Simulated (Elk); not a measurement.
**Fixed-spin-moment curve of MnRh**

How stiff is the moment of MnRh, and are there other minima?

Calculated with Elk 11.2.3 (patched build); PBE; all-electron APW+lo, Dirac cores, scalar-relativistic bands.

### 1. Set-up

The structure is cubic, space group Pm-3m (No. 221). Conventional cell: a = 3.044 Å, b = 3.044 Å, c = 3.044 Å, α = 90.00°, β = 90.00°, γ = 90.00°. Mn has 8 Rh at 2.64 Å nearest. Nearest to Rh lie 8 Mn at 2.64 Å. Farther neighbours are not listed.

### 2. Unconstrained state

The free run shows where the moment settles by itself and gives the state from which the held runs start.

The last three numbers of an atom's line are a seed field in its sphere. It points against the wanted moment and shrinks by the factor reducebf each loop.

elk.in

```
tasks
  0

xctype
  20

rgkmax
  7.0

nempty
  12

swidth
  0.003

reducebf
  0.5

epsengy
  1e-05

maxscl
  120

lmaxi
  2

spinpol
  .true.

sppath
  './'

avec
  5.75232632336 0.00000000000 0.00000000000
  0.00000000000 5.75232632336 0.00000000000
  0.00000000000 0.00000000000 5.75232632336

atoms
  2
  'Mn.in'
  1
  0.0000000000 0.0000000000 0.0000000000   0.000000 0.000000 -0.105000
  'Rh.in'
  1
  0.5000000000 0.5000000000 0.5000000000   0.000000 0.000000 0.000000

ngridk
  8 8 8
```

On the command line:

```bash
> OMP_NUM_THREADS=2 elk
```

Numbers of over 12 decimals in the logs are rounded to 6 here.

Output:

```text
┌─────────────────────────┐
│ Elk code version 11.2.3 │
└─────────────────────────┘

All units are atomic (Hartree, Bohr, etc.)

┌─────────────────────────────────────────────────┐
│ Ground-state run starting from atomic densities │
└─────────────────────────────────────────────────┘

Lattice vectors :
   5.752326323       0.000000000       0.000000000
   0.000000000       5.752326323       0.000000000
   0.000000000       0.000000000       5.752326323

Reciprocal lattice vectors :
   1.092285965       0.000000000       0.000000000
   0.000000000       1.092285965       0.000000000
   0.000000000       0.000000000       1.092285965

Unit cell volume      :    190.3402106
Brillouin zone volume :    1.303193964

Muffin-tin inner radius fraction :   0.1000000000E-01

Nuclei treated as point charges

Species : 1 (Mn)
 parameters loaded from : Mn.in
 name : manganese
 nuclear charge    :   -25.00000000
 electronic charge :    25.00000000
 atomic mass :    100145.9370
 muffin-tin radius :    2.367197149
 number of radial points in muffin-tin :    993
 inner part over the whole radius :   0.9994265834E-02
 number on inner part of muffin-tin    :    700
 approximate nuclear radius :   0.7074591925E-04
 number of mesh points to nuclear radius :    330
 atomic positions (lattice), magnetic fields (Cartesian) :
  1 :   0.00000000  0.00000000  0.00000000    0.00000000  0.00000000 -0.10500000

Species : 2 (Rh)
 parameters loaded from : Rh.in
 name : rhodium
 nuclear charge    :   -45.00000000
 electronic charge :    45.00000000
 atomic mass :    187585.2511
 muffin-tin radius :    2.564463578
 number of radial points in muffin-tin :   1193
 inner part over the whole radius :   0.9971196642E-02
 number on inner part of muffin-tin    :    849
 approximate nuclear radius :   0.8524867730E-04
 number of mesh points to nuclear radius :    423
 atomic positions (lattice), magnetic fields (Cartesian) :
  1 :   0.50000000  0.50000000  0.50000000    0.00000000  0.00000000  0.00000000

Total number of atoms per unit cell :    2
Total muffin-tin volume :    126.2082717
 ratio of muffin-tin to unit cell volume :   0.6630667861

Spin treatment :
 spin-polarised
 global magnetic field (Cartesian) :    0.000000000       0.000000000       0.000000000
 collinear magnetisation in z-direction

Number of Bravais lattice symmetries :   48
Number of crystal symmetries         :   48
Crystal has inversion symmetry
Real symmetric eigensolver will be used

k-point grid :      8     8     8
k-point offset :    0.000000000       0.000000000       0.000000000
k-point set is reduced with full crystal symmetry group
Total number of k-points :       35

Muffin-tin radius times maximum |G+k| :    7.000000000
 using average radius
Maximum |G+k| for APW functions       :    2.838800310
Maximum (1/2)|G+k|²                   :    4.029393600
Maximum |G| for potential and density :    12.00000000
Constant for pseudocharge density :    8
 order of it for each species :   15  15
 order of it for pair densities of each species (exact exchange by exxq0 0: 15) :    9  11
Radial integration step length :    1

G-vector grid sizes :     24    24    24
Number of G-vectors :     5497

Maximum angular momentum used for
 APW functions            :    8
 outer part of muffin-tin :    6
 inner part of muffin-tin :    2

Total nuclear charge    :   -70.00000000
Total core charge       :    38.00000000
Total valence charge    :    32.00000000
Total excess charge     :    0.000000000
Total electronic charge :    70.00000000

Effective Wigner radius, rₛ :   0.8658605748

Number of empty states         :     24
Total number of valence states :     82
Total number of core states    :     38

Third-order local-orbitals added for an l without core states : T
Total number of local-orbitals :     41

Exchange-correlation functional :     20     0     0
 Perdew-Burke-Ernzerhof, Phys. Rev. Lett. 77, 3865 (1996)
 gradient requirement :    1
 generalised gradient approximation (GGA)

Smearing type :    3
 Fermi-Dirac
Smearing width :   0.3000000000E-02
Effective electronic temperature (K) :    947.3250744

Mixing type :    3
 Broyden mixing, J. Phys. A: Math. Gen. 17, L317 (1984)

Kohn-Sham potential initialised from atomic data

┌──────────────────────────────┐
│ Self-consistent loop started │
└──────────────────────────────┘

┌─────────────────┐
│ Loop number : 1 │
└─────────────────┘

Energies :
 Fermi                       :     0.209837
 sum of occupied eigenvalues :     -3535.7140836506
 electron kinetic            :      6153.0262092860
 core electron kinetic       :      5891.5330847136
 Coulomb                     :     -11905.814127330
 Coulomb potential           :     -9452.3254654278
 nuclear-nuclear             :     -810.38467976315
 electron-nuclear            :     -12765.994263500
 Hartree                     :      1670.5648159338
 Madelung                    :     -7179.6513946158
 xc potential                :     -236.29755195371
 xc effective B-field        :    -0.120636
 external B-field            :      0.000000
 exchange                    :     -187.26271727135
 correlation                 :     -3.540890
 electron entropic           :    -0.23388242672860E-02
 total energy                :     -5943.5938643286
 (external B-field energy excluded from total)

Density of states at Fermi energy :    78.06481687
 (states/Hartree/unit cell)

Estimated indirect band gap :   0.5438312169E-03
 from k-point 12 to k-point 7
Estimated direct band gap   :   0.2979803947E-02
 at k-point 7

Charges :
 core                        :    38.00000000
 valence                     :    32.00000000
 interstitial                :    2.528404592
 muffin-tins (core leakage)
  species : 1 (Mn)
   atom 1                    :    24.84405046     ( -0.2238843617E-06)
  species : 2 (Rh)
   atom 1                    :    42.62754495     ( -0.3138862112E-06)
 total in muffin-tins        :    67.47159541
 total calculated charge     :    69.99976277
 total charge                :    70.00000000
 error                       :   0.2372314238E-03

Moments :
 interstitial                :   0.2182819781E-01
 muffin-tins
  species : 1 (Mn)
   atom 1                    :    2.483603244
  species : 2 (Rh)
   atom 1                    :   0.2702668425
 total in muffin-tins        :    2.753870087
 total moment                :    2.775698284

┌─────────────────┐
│ Loop number : 2 │
└─────────────────┘

Energies :
 Fermi                       :     0.211763
 sum of occupied eigenvalues :     -3535.8178336099
 electron kinetic            :      6152.9107618033
 core electron kinetic       :      5891.0312907558
 Coulomb                     :     -11906.262223900
 Coulomb potential           :     -9451.6923855464
 nuclear-nuclear             :     -810.38467976315
 electron-nuclear            :     -12767.578975598
 Hartree                     :      1671.7014314614
 Madelung                    :     -7180.4160311267
 xc potential                :     -236.91330223377
 xc effective B-field        :    -0.129266
 external B-field            :      0.000000
 exchange                    :     -187.26195776483
 correlation                 :     -3.540338
 electron entropic           :    -0.24521226649328E-02
 total energy                :     -5944.1562096880
 (external B-field energy excluded from total)

Density of states at Fermi energy :    81.08372332
 (states/Hartree/unit cell)

Estimated indirect band gap :   0.1879324558E-02
 from k-point 7 to k-point 12
Estimated direct band gap   :   0.3081839332E-02
 at k-point 12

Charges :
 core                        :    38.00000000
 valence                     :    32.00000000
 interstitial                :    2.519797764
 muffin-tins (core leakage)
  species : 1 (Mn)
   atom 1                    :    24.68990281     ( -0.2238841823E-06)
  species : 2 (Rh)
   atom 1                    :    42.79029943     ( -0.3139736755E-06)
 total in muffin-tins        :    67.48020224
 total calculated charge     :    69.99976186
 total charge                :    70.00000000
 error                       :   0.2381414035E-03

Moments :
 interstitial                :   0.2812317604E-01
 muffin-tins
  species : 1 (Mn)
   atom 1                    :    2.578258886
  species : 2 (Rh)
   atom 1                    :   0.2865221490
 total in muffin-tins        :    2.864781035
 total moment                :    2.892904211

RMS change in Kohn-Sham potential (target) :    3.808576407     (  0.1000000000E-05)
Absolute change in total energy (target)   :   0.5623453594     (  0.1000000000E-04)

[... loops 3 to 19 left out ...]

┌──────────────────┐
│ Loop number : 20 │
└──────────────────┘

Energies :
 Fermi                       :     0.316865
 sum of occupied eigenvalues :     -3529.7489188440
 electron kinetic            :      6160.8882563796
 core electron kinetic       :      5891.2688635570
 Coulomb                     :     -11913.486913507
 Coulomb potential           :     -9441.4595941981
 nuclear-nuclear             :     -810.38467976315
 electron-nuclear            :     -12792.922678348
 Hartree                     :      1689.8204446041
 Madelung                    :     -7192.7571164082
 xc potential                :     -248.93370752613
 xc effective B-field        :    -0.243873
 external B-field            :      0.000000
 exchange                    :     -187.79431218495
 correlation                 :     -3.531798
 electron entropic           :    -0.14633177997966E-02
 total energy                :     -5943.9262301811
 (external B-field energy excluded from total)

Density of states at Fermi energy :    51.86261545
 (states/Hartree/unit cell)

Estimated indirect band gap :   0.2460160268E-03
 from k-point 17 to k-point 12
Estimated direct band gap   :   0.4323011683E-02
 at k-point 21

Charges :
 core                        :    38.00000000
 valence                     :    32.00000000
 interstitial                :    2.202709226
 muffin-tins (core leakage)
  species : 1 (Mn)
   atom 1                    :    23.73180679     ( -0.2238839141E-06)
  species : 2 (Rh)
   atom 1                    :    44.06548399     ( -0.3148560275E-06)
 total in muffin-tins        :    67.79729077
 total calculated charge     :    69.99975038
 total charge                :    70.00000000
 error                       :   0.2496212272E-03

Moments :
 interstitial                :   0.6973079194E-01
 muffin-tins
  species : 1 (Mn)
   atom 1                    :    3.517682271
  species : 2 (Rh)
   atom 1                    :   0.5567129270
 total in muffin-tins        :    4.074395198
 total moment                :    4.144125990

RMS change in Kohn-Sham potential (target) :   0.1025844082E-06 (  0.1000000000E-05)
Absolute change in total energy (target)   :   0.4948151400E-06 (  0.1000000000E-04)

Convergence targets achieved

┌──────────────────┐
│ Loop number : 21 │
└──────────────────┘

Energies :
 Fermi                       :     0.316865
 sum of occupied eigenvalues :     -3529.7489207312
 electron kinetic            :      6160.8882549143
 core electron kinetic       :      5891.2688613262
 Coulomb                     :     -11913.486913771
 Coulomb potential           :     -9441.4595930506
 nuclear-nuclear             :     -810.38467976315
 electron-nuclear            :     -12792.922680120
 Hartree                     :      1689.8204461120
 Madelung                    :     -7192.7571172454
 xc potential                :     -248.93370920119
 xc effective B-field        :    -0.243873
 external B-field            :      0.000000
 exchange                    :     -187.79431216994
 correlation                 :     -3.531798
 electron entropic           :    -0.14633195813019E-02
 total energy                :     -5943.9262319004
 (external B-field energy excluded from total)

Density of states at Fermi energy :    51.86268204
 (states/Hartree/unit cell)

Estimated indirect band gap :   0.2460140378E-03
 from k-point 17 to k-point 12
Estimated direct band gap   :   0.4323004701E-02
 at k-point 21

Charges :
 core                        :    38.00000000
 valence                     :    32.00000000
 interstitial                :    2.202709212
 muffin-tins (core leakage)
  species : 1 (Mn)
   atom 1                    :    23.73180666     ( -0.2238837844E-06)
  species : 2 (Rh)
   atom 1                    :    44.06548413     ( -0.3148557433E-06)
 total in muffin-tins        :    67.79729079
 total calculated charge     :    69.99975038
 total charge                :    70.00000000
 error                       :   0.2496212494E-03

Moments :
 interstitial                :   0.6973084329E-01
 muffin-tins
  species : 1 (Mn)
   atom 1                    :    3.517681751
  species : 2 (Rh)
   atom 1                    :   0.5567135939
 total in muffin-tins        :    4.074395344
 total moment                :    4.144126188

┌──────────────────────────────┐
│ Self-consistent loop stopped │
└──────────────────────────────┘

Wrote STATE.OUT
```

Wall time 63 s (2 threads of Arm Neoverse V2, shared host); peak memory 0.15 GiB; 2 min of CPU time.

This step gave:

| Item | Value |
| --- | --- |
| density of states at the Fermi level | 1.906 states/eV/cell |
| moment between the spheres | 0.06973 μB |
| magnetization | 4.144 μB |
| final state | ferromagnetic |
| largest moment | 3.518 μB |

After 21 cycles the largest moment stands at 3.52 μB.

(Continued in part 2 of 2.)

[Logs and program files are shortened in this print: banners, set-up blocks, solver, clock and traceback lines can be left out without a mark of their own.]

[Logs are printed without paths, hosts, clocks, repeated set-up lines and the standing remarks that a program may print on its own settings, such as how far it seeks lower states.]

[Hosts, paths, dates, database ids (printed as entryN), source tags and the programs' standing remarks are cut or masked in the printed files.]

[Where a cell is said to come from a database of computed structures, the database is the Materials Project.]
